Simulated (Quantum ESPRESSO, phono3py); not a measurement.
# Phonon transport in KI (Fm-3m) with pw.x and phono3py, part 7 of 11

Wanted: κ(T) of KI with its sensitivity to mesh, solver and scattering.

Measurements to reproduce:
- thermal conductivity 2.6 W/m/K near room temperature (given in “Combining the AFLOW GIBBS and Elastic Libraries to efficiently and robustly screen thermo-mechanical properties of solids”, 2017, arXiv:1611.05714)
- thermal conductivity 2.6 W/m/K near room temperature (given in “Predicting the lattice thermal conductivity of solids by solving the Boltzmann transport equation: AFLOW - AAPL an automated, accurate and efficient framework”, 2017, arXiv:1611.05481)

Quantum ESPRESSO 7.5 and phono3py 4.10.0; DFT PBE, scalar-relativistic, plane waves, GBRV ultrasoft pseudopotentials.

So far. Step 7 (Harmonic phonons by phonopy): No mode is imaginary beyond numerical noise along the path. Step 7 (Harmonic phonons by phonopy): The time given is that of the 2 pw.x runs on displaced cells behind this step.

## (13) Another q-mesh, third order supercell 2×2×2, pair cutoff 3.692 Å

Level of this step: DFT PBE, scalar-relativistic, plane waves, GBRV ultrasoft pseudopotentials; phono3py on Quantum ESPRESSO's forces (phono3py).

The q-mesh of the transport sums changes, with the same scattering terms.

phono3py.yaml reads:

```yaml
phono3py:
  version: "4.10.0"
  frequency_unit_conversion_factor: 15.633302
  symmetry_tolerance: 1.00000e-05

physical_unit:
  atomic_mass: "AMU"
  length: "angstrom"
  force: "eV/angstrom"

space_group:
  type: "Fm-3m"
  number: 225
  Hall_symbol: "-F 4 2 3"

primitive_matrix:
- [  1.000000000000000,  0.000000000000000,  0.000000000000000 ]
- [  0.000000000000000,  1.000000000000000,  0.000000000000000 ]
- [  0.000000000000000,  0.000000000000000,  1.000000000000000 ]

supercell_matrix:
- [   2,   0,   0 ]
- [   0,   2,   0 ]
- [   0,   0,   2 ]

# [primitive_cell block left out]
unit_cell:
  lattice:
  - [     0.000000000000000,     3.542440749000003,     3.542440749000002 ] # a
  - [     3.542440749000002,     0.000000000000000,     3.542440749000003 ] # b
  - [     3.542440749000002,     3.542440749000003,     0.000000000000000 ] # c
  points:
  - symbol: K # 1
    coordinates: [  0.000000000000000,  0.000000000000000,  0.000000000000000 ]
    mass: 39.098300
    reduced_to: 1
  - symbol: I # 2
    coordinates: [  0.500000000000000,  0.500000000000000,  0.500000000000000 ]
    mass: 126.904470
    reduced_to: 2

# [supercell block left out]
phonon_supercell_matrix:
- [   2,   0,   0 ]
- [   0,   2,   0 ]
- [   0,   0,   2 ]

# [phonon_primitive_cell block left out]
# [phonon_supercell block left out]
nac:
  born_effective_charge:
  - # 1 (K)
    - [  1.137250000000000,  0.000000000000000,  0.000000000000000 ]
    - [  0.000000000000000,  1.137250000000000,  0.000000000000000 ]
    - [  0.000000000000000,  0.000000000000000,  1.137250000000000 ]
  - # 2 (I)
    - [ -1.137250000000000,  0.000000000000000,  0.000000000000000 ]
    - [  0.000000000000000, -1.137250000000000,  0.000000000000000 ]
    - [  0.000000000000000,  0.000000000000000, -1.137250000000000 ]
  dielectric_constant:
    - [  2.863500000000000,  0.000000000000000,  0.000000000000000 ]
    - [  0.000000000000000,  2.863500000000000,  0.000000000000000 ]
    - [  0.000000000000000,  0.000000000000000,  2.863500000000000 ]
  unit_conversion_factor: 14.399652
```

Command:

```bash
$ phono3py phono3py.yaml --mesh 3 3 3 --br --isotope --ts 100 300
```

What it wrote:

```text
[banner, memory and clock lines left out]
Rust backend (phonors) using rayon (8 threads).
Running in phono3py.load mode.
Spglib version 2.8.0
----------------------------- General settings -----------------------------
Run mode: conductivity-RTA
HDF5 data compression filter: gzip
Crystal structure was read from "phono3py.yaml".
Supercell (dim): [2 2 2]
Phonon supercell (dim-fc2): [2 2 2]
Primitive matrix:
  [1. 0. 0.]
  [0. 1. 0.]
  [0. 0. 1.]
Spacegroup: Fm-3m (225)
Use -v option to watch primitive cell, unit cell, and supercell structures.
NAC parameters were read from "phono3py.yaml".
fc3 was read from "fc3.hdf5".
fc2 was read from "fc2.hdf5".
----------------------------- Force constants ------------------------------
Max drift of fc3: 0.00003540 (xxy) 0.00003540 (xxy) 0.00003540 (xyx)
Max drift of fc2: -0.00000000 (zz) -0.00000000 (zz)
--------------------------- Calculation settings ---------------------------
Non-analytical term correction (NAC): True
NAC unit conversion factor:  14.39965
BZ integration: Tetrahedron-method
Temperature:  100.0  300.0
Cutoff frequency: 0.01
Mesh sampling: [ 3 3 3 ]
Generating grid system ... [ 3 3 3 ]
fc3-r2q-transformation over three atoms: True
--------------------------- Phonon calculations ----------------------------
  PRB 50, 13035(R) (1994), PRB 55, 10355 (1997)
  G-cutoff distance: 0.93, Number of G-points: 307, Lambda: 0.16
Running harmonic phonon calculations...
-------------------- Lattice thermal conductivity (RTA) --------------------
Running heat capacity calculations...
Running velocity calculations...
Running isotope scattering calculations with tetrahedron method...
======================= Grid point 0 (1/4) =======================
q-point: ( 0.00  0.00  0.00)
Boundary mean free path (millimeter): 1000.000
Mass variance parameters: 1.64e-04 0.00e+00
Number of triplets: 4
Frequency     group velocity (x, y, z)     |gv|
  -0.000   (   0.000    0.000    0.000)    0.000
  -0.000   (   0.000    0.000    0.000)    0.000
   0.000   (   0.000    0.000    0.000)    0.000
   2.919   (   0.000    0.000    0.000)    0.000
   2.919   (   0.000    0.000    0.000)    0.000
   2.919   (   0.000    0.000    0.000)    0.000
======================= Grid point 1 (2/4) =======================
q-point: ( 0.33  0.00  0.00)
Boundary mean free path (millimeter): 1000.000
Mass variance parameters: 1.64e-04 0.00e+00
Number of triplets: 6
Frequency     group velocity (x, y, z)     |gv|
   1.278   (  -6.072    6.072    6.072)   10.516
   1.278   (  -6.072    6.072    6.072)   10.516
   1.699   (  -7.817    7.817    7.817)   13.539
   2.723   (   2.020   -2.020   -2.020)    3.500
   2.723   (   2.020   -2.020   -2.020)    3.500
   3.862   (   1.473   -1.473   -1.473)    2.551
======================= Grid point 4 (3/4) =======================
q-point: ( 0.33  0.33  0.00)
Boundary mean free path (millimeter): 1000.000
Mass variance parameters: 1.64e-04 0.00e+00
Number of triplets: 6
Frequency     group velocity (x, y, z)     |gv|
   0.800   (   0.000    0.000    3.151)    3.151
   0.800   (   0.000    0.000    3.151)    3.151
   1.871   (  -0.000   -0.000   -4.592)    4.592
   3.042   (  -0.000   -0.000   -0.206)    0.206
   3.042   (  -0.000   -0.000   -0.206)    0.206
   3.191   (  -0.000   -0.000   -4.479)    4.479
======================= Grid point 5 (4/4) =======================
q-point: (-0.33  0.33  0.00)
Boundary mean free path (millimeter): 1000.000
Mass variance parameters: 1.64e-04 0.00e+00
Number of triplets: 8
Frequency     group velocity (x, y, z)     |gv|
   1.246   (   4.317   -4.317    0.000)    6.104
   1.311   (  -6.512    6.512    0.000)    9.209
   1.716   (  -7.452    7.452    0.000)   10.539
   2.732   (   5.122   -5.122    0.000)    7.243
   3.191   (   0.304   -0.304    0.000)    0.430
   3.248   (  -4.501    4.501    0.000)    6.365
=================== End of collection of collisions ===================
----------- Thermal conductivity (W/m-k) with tetrahedron method -----------
#  T(K)        xx         yy         zz         yz         xz         xy
  100.0       7.111      7.111      7.111      0.000      0.000      0.000
  300.0       2.319      2.319      2.319      0.000      0.000      0.000

Thermal conductivity related properties were written into
"kappa-m333.hdf5".
Summary of calculation was written in "phono3py.yaml".
```

Wall time 0.53 s (8 threads of Arm Neoverse V1, shared host).

The run finished; it serves as a test, and its numbers are not taken as the result.

## (14) Another q-mesh, third order supercell 2×2×2, pair cutoff 3.692 Å (run 2)

The q-mesh of the transport sums changes, with the same scattering terms.

phono3py.yaml is that of step 13.

Command:

```bash
$ phono3py phono3py.yaml --mesh 5 5 5 --br --isotope --ts 100 300
```

What it wrote:

```text
[banner, memory and clock lines left out]
Rust backend (phonors) using rayon (8 threads).
Running in phono3py.load mode.
Spglib version 2.8.0
----------------------------- General settings -----------------------------
Run mode: conductivity-RTA
HDF5 data compression filter: gzip
Crystal structure was read from "phono3py.yaml".
Supercell (dim): [2 2 2]
Phonon supercell (dim-fc2): [2 2 2]
Primitive matrix:
  [1. 0. 0.]
  [0. 1. 0.]
  [0. 0. 1.]
Spacegroup: Fm-3m (225)
Use -v option to watch primitive cell, unit cell, and supercell structures.
NAC parameters were read from "phono3py.yaml".
fc3 was read from "fc3.hdf5".
fc2 was read from "fc2.hdf5".
----------------------------- Force constants ------------------------------
Max drift of fc3: 0.00003540 (xxy) 0.00003540 (xxy) 0.00003540 (xyx)
Max drift of fc2: -0.00000000 (zz) -0.00000000 (zz)
--------------------------- Calculation settings ---------------------------
Non-analytical term correction (NAC): True
NAC unit conversion factor:  14.39965
BZ integration: Tetrahedron-method
Temperature:  100.0  300.0
Cutoff frequency: 0.01
Mesh sampling: [ 5 5 5 ]
Generating grid system ... [ 5 5 5 ]
fc3-r2q-transformation over three atoms: True
--------------------------- Phonon calculations ----------------------------
  PRB 50, 13035(R) (1994), PRB 55, 10355 (1997)
  G-cutoff distance: 0.93, Number of G-points: 307, Lambda: 0.16
Running harmonic phonon calculations...
-------------------- Lattice thermal conductivity (RTA) --------------------
Running heat capacity calculations...
Running velocity calculations...
Running isotope scattering calculations with tetrahedron method...
======================= Grid point 0 (1/10) =======================
q-point: ( 0.00  0.00  0.00)
Boundary mean free path (millimeter): 1000.000
Mass variance parameters: 1.64e-04 0.00e+00
Number of triplets: 10
Frequency     group velocity (x, y, z)     |gv|
  -0.000   (   0.000    0.000    0.000)    0.000
  -0.000   (   0.000    0.000    0.000)    0.000
   0.000   (   0.000    0.000    0.000)    0.000
   2.919   (   0.000    0.000    0.000)    0.000
   2.919   (   0.000    0.000    0.000)    0.000
   2.919   (   0.000    0.000    0.000)    0.000
======================= Grid point 1 (2/10) =======================
q-point: ( 0.20  0.00  0.00)
Boundary mean free path (millimeter): 1000.000
Mass variance parameters: 1.64e-04 0.00e+00
Number of triplets: 19
Frequency     group velocity (x, y, z)     |gv|
   0.847   (  -8.934    8.934    8.934)   15.474
   0.847   (  -8.934    8.934    8.934)   15.474
   1.133   ( -11.866   11.866   11.866)   20.552
   2.836   (   1.790   -1.790   -1.790)    3.101
   2.836   (   1.790   -1.790   -1.790)    3.101
   3.945   (   1.301   -1.301   -1.301)    2.254
[7 grid points left out]
======================= Grid point 40 (10/10) =======================
q-point: ( 0.60  0.40  0.20)
Boundary mean free path (millimeter): 1000.000
Mass variance parameters: 1.64e-04 0.00e+00
Number of triplets: 39
Frequency     group velocity (x, y, z)     |gv|
   1.092   (  -0.000    6.490    1.956)    6.779
   1.430   (  -0.000   -4.051   -5.034)    6.461
   1.599   (  -0.000    7.825   -5.181)    9.385
   2.798   (   0.000   -3.349    4.968)    5.992
   3.136   (  -0.000    2.353   -0.499)    2.405
   3.252   (   0.000   -0.770   -5.200)    5.257
=================== End of collection of collisions ===================
----------- Thermal conductivity (W/m-k) with tetrahedron method -----------
#  T(K)        xx         yy         zz         yz         xz         xy
  100.0       7.460      7.460      7.460      0.000      0.000      0.000
  300.0       2.372      2.372      2.372      0.000      0.000      0.000

Thermal conductivity related properties were written into
"kappa-m555.hdf5".
Summary of calculation was written in "phono3py.yaml".
```

The job ended after 0.56 s (8 threads; 0.62 s of CPU time).

The run finished; it serves as a test, and its numbers are not taken as the result.

## (15) Another q-mesh, third order supercell 2×2×2, pair cutoff 3.692 Å (run 3)

The q-mesh of the transport sums changes, with the same scattering terms.

phono3py.yaml is that of step 14.

Command:

```bash
$ phono3py phono3py.yaml --mesh 7 7 7 --br --isotope --ts 100 300
```

What it wrote:

```text
[banner, memory and clock lines left out]
Rust backend (phonors) using rayon (8 threads).
Running in phono3py.load mode.
Spglib version 2.8.0
----------------------------- General settings -----------------------------
Run mode: conductivity-RTA
HDF5 data compression filter: gzip
Crystal structure was read from "phono3py.yaml".
Supercell (dim): [2 2 2]
Phonon supercell (dim-fc2): [2 2 2]
Primitive matrix:
  [1. 0. 0.]
  [0. 1. 0.]
  [0. 0. 1.]
Spacegroup: Fm-3m (225)
Use -v option to watch primitive cell, unit cell, and supercell structures.
NAC parameters were read from "phono3py.yaml".
fc3 was read from "fc3.hdf5".
fc2 was read from "fc2.hdf5".
----------------------------- Force constants ------------------------------
Max drift of fc3: 0.00003540 (xxy) 0.00003540 (xxy) 0.00003540 (xyx)
Max drift of fc2: -0.00000000 (zz) -0.00000000 (zz)
--------------------------- Calculation settings ---------------------------
Non-analytical term correction (NAC): True
NAC unit conversion factor:  14.39965
BZ integration: Tetrahedron-method
Temperature:  100.0  300.0
Cutoff frequency: 0.01
Mesh sampling: [ 7 7 7 ]
Generating grid system ... [ 7 7 7 ]
fc3-r2q-transformation over three atoms: True
--------------------------- Phonon calculations ----------------------------
  PRB 50, 13035(R) (1994), PRB 55, 10355 (1997)
  G-cutoff distance: 0.93, Number of G-points: 307, Lambda: 0.16
Running harmonic phonon calculations...
-------------------- Lattice thermal conductivity (RTA) --------------------
Running heat capacity calculations...
Running velocity calculations...
Running isotope scattering calculations with tetrahedron method...
======================= Grid point 0 (1/20) =======================
q-point: ( 0.00  0.00  0.00)
Boundary mean free path (millimeter): 1000.000
Mass variance parameters: 1.64e-04 0.00e+00
Number of triplets: 20
Frequency     group velocity (x, y, z)     |gv|
  -0.000   (   0.000    0.000    0.000)    0.000
  -0.000   (   0.000    0.000    0.000)    0.000
   0.000   (   0.000    0.000    0.000)    0.000
   2.919   (   0.000    0.000    0.000)    0.000
   2.919   (   0.000    0.000    0.000)    0.000
   2.919   (   0.000    0.000    0.000)    0.000
======================= Grid point 1 (2/20) =======================
q-point: ( 0.14  0.00  0.00)
Boundary mean free path (millimeter): 1000.000
Mass variance parameters: 1.64e-04 0.00e+00
Number of triplets: 44
Frequency     group velocity (x, y, z)     |gv|
   0.621   (  -9.717    9.717    9.717)   16.830
   0.621   (  -9.717    9.717    9.717)   16.830
   0.832   ( -12.976   12.976   12.976)   22.476
   2.875   (   1.386   -1.386   -1.386)    2.400
   2.875   (   1.386   -1.386   -1.386)    2.400
   3.973   (   0.999   -0.999   -0.999)    1.730
[17 grid points left out]
======================= Grid point 77 (20/20) =======================
q-point: (-0.29  0.43  0.14)
Boundary mean free path (millimeter): 1000.000
Mass variance parameters: 1.64e-04 0.00e+00
Number of triplets: 100
Frequency     group velocity (x, y, z)     |gv|
   1.221   (  -6.462    6.936   -0.000)    9.480
   1.259   (   1.756   -5.867    0.000)    6.124
   1.625   (  -4.114    5.382   -0.000)    6.774
   2.818   (   3.838   -2.205    0.000)    4.426
   3.174   (  -3.552    2.446   -0.000)    4.313
   3.177   (  -0.351   -1.224    0.000)    1.273
=================== End of collection of collisions ===================
----------- Thermal conductivity (W/m-k) with tetrahedron method -----------
#  T(K)        xx         yy         zz         yz         xz         xy
  100.0       7.977      7.977      7.977      0.000      0.000      0.000
  300.0       2.504      2.504      2.504      0.000      0.000      0.000

Thermal conductivity related properties were written into
"kappa-m777.hdf5".
Summary of calculation was written in "phono3py.yaml".
```

The job ended after 0.62 s (8 threads).

The run finished; it serves as a test, and its numbers are not taken as the result.

## (16) Another q-mesh, third order supercell 2×2×2, pair cutoff 3.692 Å (run 4)

The q-mesh of the transport sums changes, with the same scattering terms.

phono3py.yaml is that of step 15.

Command:

```bash
$ phono3py phono3py.yaml --mesh 11 11 11 --br --isotope --ts 100 300
```

What it wrote:

```text
[banner, memory and clock lines left out]
Rust backend (phonors) using rayon (8 threads).
Running in phono3py.load mode.
Spglib version 2.8.0
----------------------------- General settings -----------------------------
Run mode: conductivity-RTA
HDF5 data compression filter: gzip
Crystal structure was read from "phono3py.yaml".
Supercell (dim): [2 2 2]
Phonon supercell (dim-fc2): [2 2 2]
Primitive matrix:
  [1. 0. 0.]
  [0. 1. 0.]
  [0. 0. 1.]
Spacegroup: Fm-3m (225)
Use -v option to watch primitive cell, unit cell, and supercell structures.
NAC parameters were read from "phono3py.yaml".
fc3 was read from "fc3.hdf5".
fc2 was read from "fc2.hdf5".
----------------------------- Force constants ------------------------------
Max drift of fc3: 0.00003540 (xxy) 0.00003540 (xxy) 0.00003540 (xyx)
Max drift of fc2: -0.00000000 (zz) -0.00000000 (zz)
--------------------------- Calculation settings ---------------------------
Non-analytical term correction (NAC): True
NAC unit conversion factor:  14.39965
BZ integration: Tetrahedron-method
Temperature:  100.0  300.0
Cutoff frequency: 0.01
Mesh sampling: [ 11 11 11 ]
Generating grid system ... [ 11 11 11 ]
fc3-r2q-transformation over three atoms: True
--------------------------- Phonon calculations ----------------------------
  PRB 50, 13035(R) (1994), PRB 55, 10355 (1997)
  G-cutoff distance: 0.93, Number of G-points: 307, Lambda: 0.16
Running harmonic phonon calculations...
-------------------- Lattice thermal conductivity (RTA) --------------------
Running heat capacity calculations...
Running velocity calculations...
Running isotope scattering calculations with tetrahedron method...
======================= Grid point 0 (1/56) =======================
q-point: ( 0.00  0.00  0.00)
Boundary mean free path (millimeter): 1000.000
Mass variance parameters: 1.64e-04 0.00e+00
Number of triplets: 56
Frequency     group velocity (x, y, z)     |gv|
  -0.000   (   0.000    0.000    0.000)    0.000
  -0.000   (   0.000    0.000    0.000)    0.000
   0.000   (   0.000    0.000    0.000)    0.000
   2.919   (   0.000    0.000    0.000)    0.000
   2.919   (   0.000    0.000    0.000)    0.000
   2.919   (   0.000    0.000    0.000)    0.000
======================= Grid point 1 (2/56) =======================
q-point: ( 0.09  0.00  0.00)
Boundary mean free path (millimeter): 1000.000
Mass variance parameters: 1.64e-04 0.00e+00
Number of triplets: 146
Frequency     group velocity (x, y, z)     |gv|
   0.402   ( -10.208   10.208   10.208)   17.681
   0.402   ( -10.208   10.208   10.208)   17.681
   0.538   ( -13.667   13.667   13.667)   23.672
   2.901   (   0.924   -0.924   -0.924)    1.600
   2.901   (   0.924   -0.924   -0.924)    1.600
   3.991   (   0.661   -0.661   -0.661)    1.145
[53 grid points left out]
======================= Grid point 310 (56/56) =======================
q-point: (-0.27  0.45  0.18)
Boundary mean free path (millimeter): 1000.000
Mass variance parameters: 1.64e-04 0.00e+00
Number of triplets: 366
Frequency     group velocity (x, y, z)     |gv|
   1.204   (  -4.928    6.805   -0.000)    8.402
   1.247   (   1.080   -6.167    0.000)    6.261
   1.618   (  -2.277    3.823   -0.000)    4.449
   2.835   (   2.562   -1.446    0.000)    2.942
   3.160   (  -2.454    2.167   -0.000)    3.274
   3.170   (  -0.284   -1.462    0.000)    1.490
=================== End of collection of collisions ===================
----------- Thermal conductivity (W/m-k) with tetrahedron method -----------
#  T(K)        xx         yy         zz         yz         xz         xy
  100.0       7.257      7.257      7.257      0.000      0.000      0.000
  300.0       2.282      2.282      2.282      0.000      0.000      0.000

Thermal conductivity related properties were written into
"kappa-m111111.hdf5".
Summary of calculation was written in "phono3py.yaml".
```

It took 1.1 s on 8 threads; 3.4 s of CPU time.

The run finished; it serves as a test, and its numbers are not taken as the result.

(Continued in part 8 of 11.)

[Logs are printed without paths, hosts, clocks, repeated set-up lines and the standing remarks that a program may print on its own settings, such as how far it seeks lower states.]

[Hosts, paths, dates, database ids (printed as entryN), source tags and the programs' standing remarks are cut or masked in the printed files.]

[A step with changed settings may run another functional than the one named; its input shows which.]

[Of the runs on displaced cells, only some may be shown.]
